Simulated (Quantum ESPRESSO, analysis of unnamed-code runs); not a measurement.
# A hop of S in Al2ZnS4 (Fd-3m), charge +2 (Quantum ESPRESSO), part 3 of 3

How high is the barrier when S changes place in Al2ZnS4 (Fd-3m)? The case: V_S hop (3.3 Å), charge +2, in a cell of 56 host atoms with 1 S taken out.

Quantum ESPRESSO 7.5; Quantum ESPRESSO plane-wave DFT, PBEsol, GBRV 1.5 PBEsol potentials; nudged elastic band between two relaxed defect structures at fixed charge in a uniform background.

So far: The structure; Relaxation of the start point, charge +2; Relaxation of the end point, charge +2.

## (4) Nudged elastic band, charge +2

3 movable images are laid between the ends by interpolation. Each image feels the true force across the path and a spring force along it. The highest image is set to climb to the top of the path.

This step: Quantum ESPRESSO plane-wave DFT, PBEsol, GBRV 1.5 PBEsol potentials; nudged elastic band between two relaxed defect structures at fixed charge in a uniform background.

Input file neb.in:

```
BEGIN
BEGIN_PATH_INPUT
&PATH
  restart_mode = 'from_scratch'
  string_method = 'neb'
  nstep_path = 45
  ds = 1.5
  opt_scheme = 'broyden'
  num_of_images = 5
  k_max = 0.3
  k_min = 0.2
  CI_scheme = 'auto'
  path_thr = 0.05
/
END_PATH_INPUT
BEGIN_ENGINE_INPUT
&CONTROL
  prefix = 'pwscf'
  outdir = './tmp'
  pseudo_dir = './pseudo'
  disk_io = 'low'
/
&SYSTEM
  ibrav = 0
  nat = 55
  ntyp = 3
  ecutwfc = 40
  ecutrho = 324
  nbnd = 200
  occupations = 'fixed'
  tot_charge = 2
  nosym = .true.
/
&ELECTRONS
  conv_thr = 6d-08
  electron_maxstep = 100
  mixing_beta = 0.5
/
ATOMIC_SPECIES
Al    26.9815 al_pbesol_v1.uspp.F.UPF
Zn    65.3800 zn_pbesol_v1.uspp.F.UPF
S     32.0600 s_pbesol_v1.4.uspp.F.UPF
CELL_PARAMETERS angstrom
   9.9758085331    0.0000000000    0.0000000000
   0.0000000000    9.9758085331    0.0000000000
   0.0000000000    0.0000000000    9.9758085331
BEGIN_POSITIONS
FIRST_IMAGE
ATOMIC_POSITIONS crystal
Al     0.3764452690    0.3430954195    0.6227385029
Al     0.3748597902    0.8788192683    0.1254961265
Al     0.8742397546    0.3752389961    0.1253232227
Al     0.8739483542    0.8786905197    0.6246647049
Al     0.3747715754    0.1260496193    0.8781552824
Al     0.3768169635    0.6234465557    0.3425508274
Al     0.8741646291    0.1257481046    0.3746927758
Al     0.8740092665    0.6252733428    0.8782844517
Al     0.1211574236    0.1259562014    0.6247516166
Al     0.1213789466    0.6252422692    0.1254953668
Al     0.6248164352    0.1258457591    0.1252096253
Al     0.6568782422    0.6233297513    0.6229293485
Al     0.1235993006    0.3710763723    0.8757421808
Al     0.1237591419    0.8762492206    0.3705564884
Al     0.6244991966    0.3755349964    0.3749786715
Al     0.6289884617    0.8763355391    0.8757996432
Zn     0.2473118641    0.2521625663    0.2517147693
Zn     0.2107971874    0.7892549315    0.7887139696
Zn     0.7477273637    0.2522464321    0.7521348117
Zn     0.7478348476    0.7527082238    0.2516973435
Zn    -0.0021222618    0.0021144327    0.0017017546
Zn     0.0065630369    0.4944429432    0.4937613767
Zn     0.5057227621   -0.0066054461    0.4938519578
Zn     0.5056567538    0.4943539602   -0.0072026984
S      0.3831805117    0.1193924231    0.1186593228
S      0.8806456772    0.1192880746    0.6163049267
S      0.8808220065    0.6169011963    0.1188296520
S      0.3651788431    0.3669984030    0.8592912546
S      0.3653142896    0.8599564424    0.3664206536
S      0.8642968819    0.3665455843    0.3660633953
S      0.8669486505    0.8657819853    0.8652695648
S      0.3817273257    0.3905584241    0.3898797435
S      0.3856111424    0.8873219977    0.8867379577
S      0.8837491938    0.3854803024    0.8843468180
S      0.8838211160    0.8848373185    0.3849057348
S      0.3658738813    0.1170838135    0.6335419659
S      0.3660250971    0.6341223657    0.1165343662
S      0.8649177136    0.1350524727    0.1345994599
S      0.8828613275    0.6340824268    0.6335622998
S      0.1399518379    0.3669144060    0.6342080509
S      0.1342776944    0.8658112460    0.1325910051
S      0.6334815169    0.3666095165    0.1351940272
S      0.6330270356    0.8598697198    0.6342383425
S      0.1341317512    0.1330783711    0.8653234963
S      0.1402246728    0.6347667655    0.3664447202
S      0.6334098052    0.1358118976    0.3660487592
S      0.6331182723    0.6347814516    0.8594420713
S      0.1151213406    0.3854488553    0.1156313770
S      0.1127068841    0.8872577647    0.6139454459
S      0.6094183065    0.3904686450    0.6177344566
S      0.6145864327    0.8848693814    0.1156835043
S      0.1151468854    0.1161350736    0.3849100939
S      0.1127603820    0.6144417931    0.8867320971
S      0.6145864191    0.1161668382    0.8842536796
S      0.6096102552    0.6183007318    0.3899887923
INTERMEDIATE_IMAGE
ATOMIC_POSITIONS crystal
Al     0.3757425116    0.3512433667    0.6235152374
Al     0.3734833246    0.8781926027    0.1253099549
[... 53 atom lines left out ...]
INTERMEDIATE_IMAGE
ATOMIC_POSITIONS crystal
Al     0.3750397543    0.3593913140    0.6242919718
Al     0.3721068591    0.8775659372    0.1251237833
[... 53 atom lines left out ...]
INTERMEDIATE_IMAGE
ATOMIC_POSITIONS crystal
Al     0.3743369970    0.3675392613    0.6250687063
Al     0.3707303935    0.8769392717    0.1249376117
[... 53 atom lines left out ...]
LAST_IMAGE
ATOMIC_POSITIONS crystal
Al     0.3736342397    0.3756872085    0.6258454407
Al     0.3693539280    0.8763126062    0.1247514402
[... 3 atom lines left out ...]
Al     0.3414819610    0.6236026547    0.3780585505
[... 5 atom lines left out ...]
Al     0.6214275007    0.6236158764    0.6579892235
[... 2 atom lines left out ...]
Al     0.6216955841    0.3432248629    0.3777845400
[... 4 atom lines left out ...]
Zn     0.7878615896    0.7893682522    0.2116048186
[... 2 atom lines left out ...]
Zn     0.4929390705   -0.0059973720    0.5065220656
[... 5 atom lines left out ...]
S      0.3655303218    0.8601148840    0.3664835359
[... 2 atom lines left out ...]
S      0.3889560764    0.3908206158    0.3831174582
[... 10 atom lines left out ...]
S      0.6329841841    0.8601193372    0.6339406035
[... 3 atom lines left out ...]
S      0.6324732922    0.6342522259    0.8840590097
[... 2 atom lines left out ...]
S      0.6163512513    0.3908339105    0.6105256898
[... 4 atom lines left out ...]
S      0.3885218377    0.6182996204    0.6109481386
END_POSITIONS
K_POINTS gamma
END_ENGINE_INPUT
END
```

Launch:

```console
$ OMP_NUM_THREADS=1 mpirun -n 4 neb.x -ni 2 -inp neb.in > neb.out
```

What it wrote:

```text
[shortened: banners, details of potentials and solvers, and blank lines are left out]
[banner, memory and clock lines left out]
     path-images division:  nimage    =       2
     initial path length           =  6.5036 bohr
     initial inter-image distance  =  1.6259 bohr
     string_method                 =    neb
     restart_mode                  =    from_scratch
     opt_scheme                    =    broyden
     num_of_images                 =    5
     nstep_path                    =    45
     CI_scheme                     =    auto
     first_last_opt                =    F
     use_freezing                  =    F
     ds                            =    1.5000 a.u.
     k_max                         =    0.3000 a.u.
     k_min                         =    0.2000 a.u.
     path_thr                      =    0.0500 eV / A
     ------------------------------ iteration   1 ------------------------------
     activation energy (->) =   3.121092 eV
     activation energy (<-) =   3.120910 eV
     image        energy (eV)        error (eV/A)        frozen
         1     -61851.9246604            0.013843            T
         2     -61850.2785638            2.476692            F
         3     -61848.8035679            2.897373            F
         4     -61850.2798710            2.483403            F
         5     -61851.9244776            0.013285            T
     climbing image =  3
     path length          =  6.504 bohr
     inter-image distance =  1.626 bohr
     ------------------------------ iteration   2 ------------------------------
     activation energy (->) =   2.429444 eV
     activation energy (<-) =   2.429261 eV
     image        energy (eV)        error (eV/A)        frozen
         1     -61851.9246604            0.013843            T
         2     -61850.4819827            1.285625            F
         3     -61849.4952168            0.809592            F
         4     -61850.4873086            1.289617            F
         5     -61851.9244776            0.013285            T
     climbing image =  3
     path length          =  6.541 bohr
[...]
------------------------------ iteration   3 ------------------------------
     activation energy (->) =   2.155137 eV
     activation energy (<-) =   2.154955 eV
     image        energy (eV)        error (eV/A)        frozen
         1     -61851.9246604            0.013843            T
         2     -61850.6243374            0.457709            F
         3     -61849.7695230            0.366255            F
         4     -61850.6316404            0.458929            F
         5     -61851.9244776            0.013285            T
     climbing image =  3
     path length          =  6.639 bohr
[...]
------------------------------ iteration   4 ------------------------------
     activation energy (->) =   2.063933 eV
     activation energy (<-) =   2.063750 eV
     image        energy (eV)        error (eV/A)        frozen
         1     -61851.9246604            0.013843            T
         2     -61850.6955184            0.287923            F
         3     -61849.8607277            0.283188            F
         4     -61850.7030980            0.289900            F
         5     -61851.9244776            0.013285            T
     climbing image =  3
     path length          =  6.710 bohr
[...]
------------------------------ iteration   5 ------------------------------
     activation energy (->) =   1.983585 eV
     activation energy (<-) =   1.983402 eV
     image        energy (eV)        error (eV/A)        frozen
         1     -61851.9246604            0.013843            T
         2     -61850.7744524            0.216127            F
         3     -61849.9410752            0.244970            F
         4     -61850.7814934            0.218508            F
         5     -61851.9244776            0.013285            T
     climbing image =  3
     path length          =  6.821 bohr
[...]
------------------------------ iteration   6 ------------------------------
     activation energy (->) =   1.937605 eV
     activation energy (<-) =   1.937423 eV
     image        energy (eV)        error (eV/A)        frozen
         1     -61851.9246604            0.013843            T
         2     -61850.8250769            0.160936            F
         3     -61849.9870550            0.168873            F
         4     -61850.8317855            0.166015            F
         5     -61851.9244776            0.013285            T
     climbing image =  3
     path length          =  6.920 bohr
[...]
------------------------------ iteration   7 ------------------------------
     activation energy (->) =   1.906399 eV
     activation energy (<-) =   1.906216 eV
     image        energy (eV)        error (eV/A)        frozen
         1     -61851.9246604            0.013843            T
         2     -61850.8607060            0.110337            F
         3     -61850.0182619            0.119759            F
         4     -61850.8670352            0.107788            F
         5     -61851.9244776            0.013285            T
     climbing image =  3
     path length          =  7.010 bohr
[...]
------------------------------ iteration   8 ------------------------------
     activation energy (->) =   1.881994 eV
     activation energy (<-) =   1.881811 eV
     image        energy (eV)        error (eV/A)        frozen
         1     -61851.9246604            0.013843            T
         2     -61850.8881906            0.080429            F
         3     -61850.0426663            0.149334            F
         4     -61850.8938629            0.084876            F
         5     -61851.9244776            0.013285            T
     climbing image =  3
     path length          =  7.109 bohr
[...]
------------------------------ iteration   9 ------------------------------
     activation energy (->) =   1.869424 eV
     activation energy (<-) =   1.869241 eV
     image        energy (eV)        error (eV/A)        frozen
         1     -61851.9246604            0.013843            T
         2     -61850.9013267            0.074183            F
         3     -61850.0552368            0.174211            F
         4     -61850.9066785            0.073929            F
         5     -61851.9244776            0.013285            T
     climbing image =  3
     path length          =  7.160 bohr
[...]
------------------------------ iteration  10 ------------------------------
     activation energy (->) =   1.855926 eV
     activation energy (<-) =   1.855743 eV
     image        energy (eV)        error (eV/A)        frozen
         1     -61851.9246604            0.013843            T
         2     -61850.9151286            0.081840            F
         3     -61850.0687345            0.204304            F
         4     -61850.9201472            0.081729            F
         5     -61851.9244776            0.013285            T
     climbing image =  3
     path length          =  7.216 bohr
[...]
------------------------------ iteration  11 ------------------------------
     activation energy (->) =   1.842541 eV
     activation energy (<-) =   1.842358 eV
     image        energy (eV)        error (eV/A)        frozen
         1     -61851.9246604            0.013843            T
         2     -61850.9278449            0.085004            F
         3     -61850.0821196            0.235441            F
         4     -61850.9325211            0.085203            F
         5     -61851.9244776            0.013285            T
     climbing image =  3
     path length          =  7.278 bohr
[...]
------------------------------ iteration  12 ------------------------------
     activation energy (->) =   1.833377 eV
     activation energy (<-) =   1.833195 eV
     image        energy (eV)        error (eV/A)        frozen
         1     -61851.9246604            0.013843            T
         2     -61850.9353259            0.082021            F
         3     -61850.0912831            0.251663            F
         4     -61850.9398013            0.082365            F
         5     -61851.9244776            0.013285            T
     climbing image =  3
     path length          =  7.318 bohr
[...]
------------------------------ iteration  13 ------------------------------
     activation energy (->) =   1.821784 eV
     activation energy (<-) =   1.821601 eV
     image        energy (eV)        error (eV/A)        frozen
         1     -61851.9246604            0.013843            T
         2     -61850.9423062            0.074402            F
         3     -61850.1028762            0.260252            F
         4     -61850.9465423            0.074566            F
         5     -61851.9244776            0.013285            T
     climbing image =  3
     path length          =  7.366 bohr
[...]
------------------------------ iteration  14 ------------------------------
     activation energy (->) =   1.812769 eV
     activation energy (<-) =   1.812586 eV
     image        energy (eV)        error (eV/A)        frozen
         1     -61851.9246604            0.013843            T
         2     -61850.9453488            0.068127            F
         3     -61850.1118913            0.254655            F
         4     -61850.9494441            0.068086            F
         5     -61851.9244776            0.013285            T
     climbing image =  3
     path length          =  7.398 bohr
[...]
------------------------------ iteration  15 ------------------------------
     activation energy (->) =   1.802324 eV
     activation energy (<-) =   1.802141 eV
     image        energy (eV)        error (eV/A)        frozen
         1     -61851.9246604            0.013843            T
         2     -61850.9463959            0.061577            F
         3     -61850.1223365            0.233144            F
         4     -61850.9503749            0.061471            F
         5     -61851.9244776            0.013285            T
     climbing image =  3
     path length          =  7.433 bohr
[...]
------------------------------ iteration  16 ------------------------------
     activation energy (->) =   1.791827 eV
     activation energy (<-) =   1.791645 eV
     image        energy (eV)        error (eV/A)        frozen
         1     -61851.9246604            0.013843            T
         2     -61850.9447957            0.053634            F
         3     -61850.1328331            0.186068            F
         4     -61850.9487074            0.053009            F
         5     -61851.9244776            0.013285            T
     climbing image =  3
     path length          =  7.474 bohr
[...]
------------------------------ iteration  17 ------------------------------
     activation energy (->) =   1.785936 eV
     activation energy (<-) =   1.785753 eV
     image        energy (eV)        error (eV/A)        frozen
         1     -61851.9246604            0.013843            T
         2     -61850.9418828            0.048803            F
         3     -61850.1387245            0.144021            F
         4     -61850.9457799            0.048529            F
         5     -61851.9244776            0.013285            T
     climbing image =  3
     path length          =  7.499 bohr
[...]
------------------------------ iteration  18 ------------------------------
     activation energy (->) =   1.781645 eV
     activation energy (<-) =   1.781462 eV
     image        energy (eV)        error (eV/A)        frozen
         1     -61851.9246604            0.013843            T
         2     -61850.9382405            0.044676            F
         3     -61850.1430159            0.101819            F
         4     -61850.9421839            0.048050            F
         5     -61851.9244776            0.013285            T
     climbing image =  3
     path length          =  7.518 bohr
[...]
------------------------------ iteration  19 ------------------------------
     activation energy (->) =   1.779129 eV
     activation energy (<-) =   1.778946 eV
     image        energy (eV)        error (eV/A)        frozen
         1     -61851.9246604            0.013843            T
         2     -61850.9350962            0.047772            F
         3     -61850.1455318            0.074984            F
         4     -61850.9390808            0.054103            F
         5     -61851.9244776            0.013285            T
     climbing image =  3
     path length          =  7.530 bohr
[...]
------------------------------ iteration  20 ------------------------------
     activation energy (->) =   1.776834 eV
     activation energy (<-) =   1.776651 eV
     image        energy (eV)        error (eV/A)        frozen
         1     -61851.9246604            0.013843            T
         2     -61850.9315137            0.043628            F
         3     -61850.1478268            0.067826            F
         4     -61850.9355797            0.042782            F
         5     -61851.9244776            0.013285            T
     climbing image =  3
     path length          =  7.540 bohr
[...]
------------------------------ iteration  21 ------------------------------
     activation energy (->) =   1.774874 eV
     activation energy (<-) =   1.774691 eV
     image        energy (eV)        error (eV/A)        frozen
         1     -61851.9246604            0.013843            T
         2     -61850.9274503            0.028083            F
         3     -61850.1497864            0.026847            F
         4     -61850.9316382            0.025304            F
         5     -61851.9244776            0.013285            T
     climbing image =  3
     path length          =  7.552 bohr
     inter-image distance =  1.888 bohr
     neb: convergence achieved in  21 iterations
```

Hardware: 4 MPI ranks of Arm Neoverse V2, shared host.

The path, image by image:

| image | path (Å) | energy (eV) | S55: x, y, z (Å) |
| --- | --- | --- | --- |
| 0 | 0.000 | 0.0000 | 6.081, 6.168, 3.890 |
| 1 | 1.094 | 0.9972 | 5.551, 6.076, 4.419 |
| 2 | 1.994 | 1.7749 | 4.980, 5.899, 4.990 |
| 3 | 2.897 | 0.9930 | 4.407, 6.077, 5.564 |
| 4 | 3.996 | 0.0002 | 3.876, 6.168, 6.095 |

Numbers from this step:

```yaml
barrier_forward: 1.775 eV
barrier_backward: 1.775 eV
end_less_start: 1.83e-4 eV
hop_length: 3.118 Å
```

The band met its tolerance of 0.05 eV/Å after 21 iterations, with image 2 on top (the start counts as 0). S55, which moves farthest between the ends, has 1 Zn at 2.37 Å and 3 Al at 2.37 to 2.43 Å nearest at the start and 2 Al at 2.19 Å at the top.

## (5) Results

```json
{
 "barrier forward": "1.77 eV",
 "barrier backward": "1.77 eV",
 "end less start": "0.00 eV",
 "hop length": "3.12 Å",
 "band iterations, as the log counts them": "21"
}
```

**Reading.** The top of the band lies 1.77 eV above the start and 1.77 eV above the end, which are alike in energy and neighbours. With an assumed prefactor of 1e13 per second it gives one hop a second along this one path at about 690 K; whether such hops link up through the crystal wasn't checked. The order of the top as a saddle was not checked for all atoms, so a bent path could be lower. No image-charge correction is applied; it largely cancels along a path if the charge stays localised alike. Limits: sampling at the zone centre alone can move energies of charged and open-shell states by tenths of an eV or more in cells of this size.

[Logs are printed without paths, hosts, clocks, repeated set-up lines and the standing remarks that a program may print on its own settings, such as how far it seeks lower states.]

[Hosts, paths, dates, database ids (printed as entryN), source tags and the programs' standing remarks are cut or masked in the printed files.]
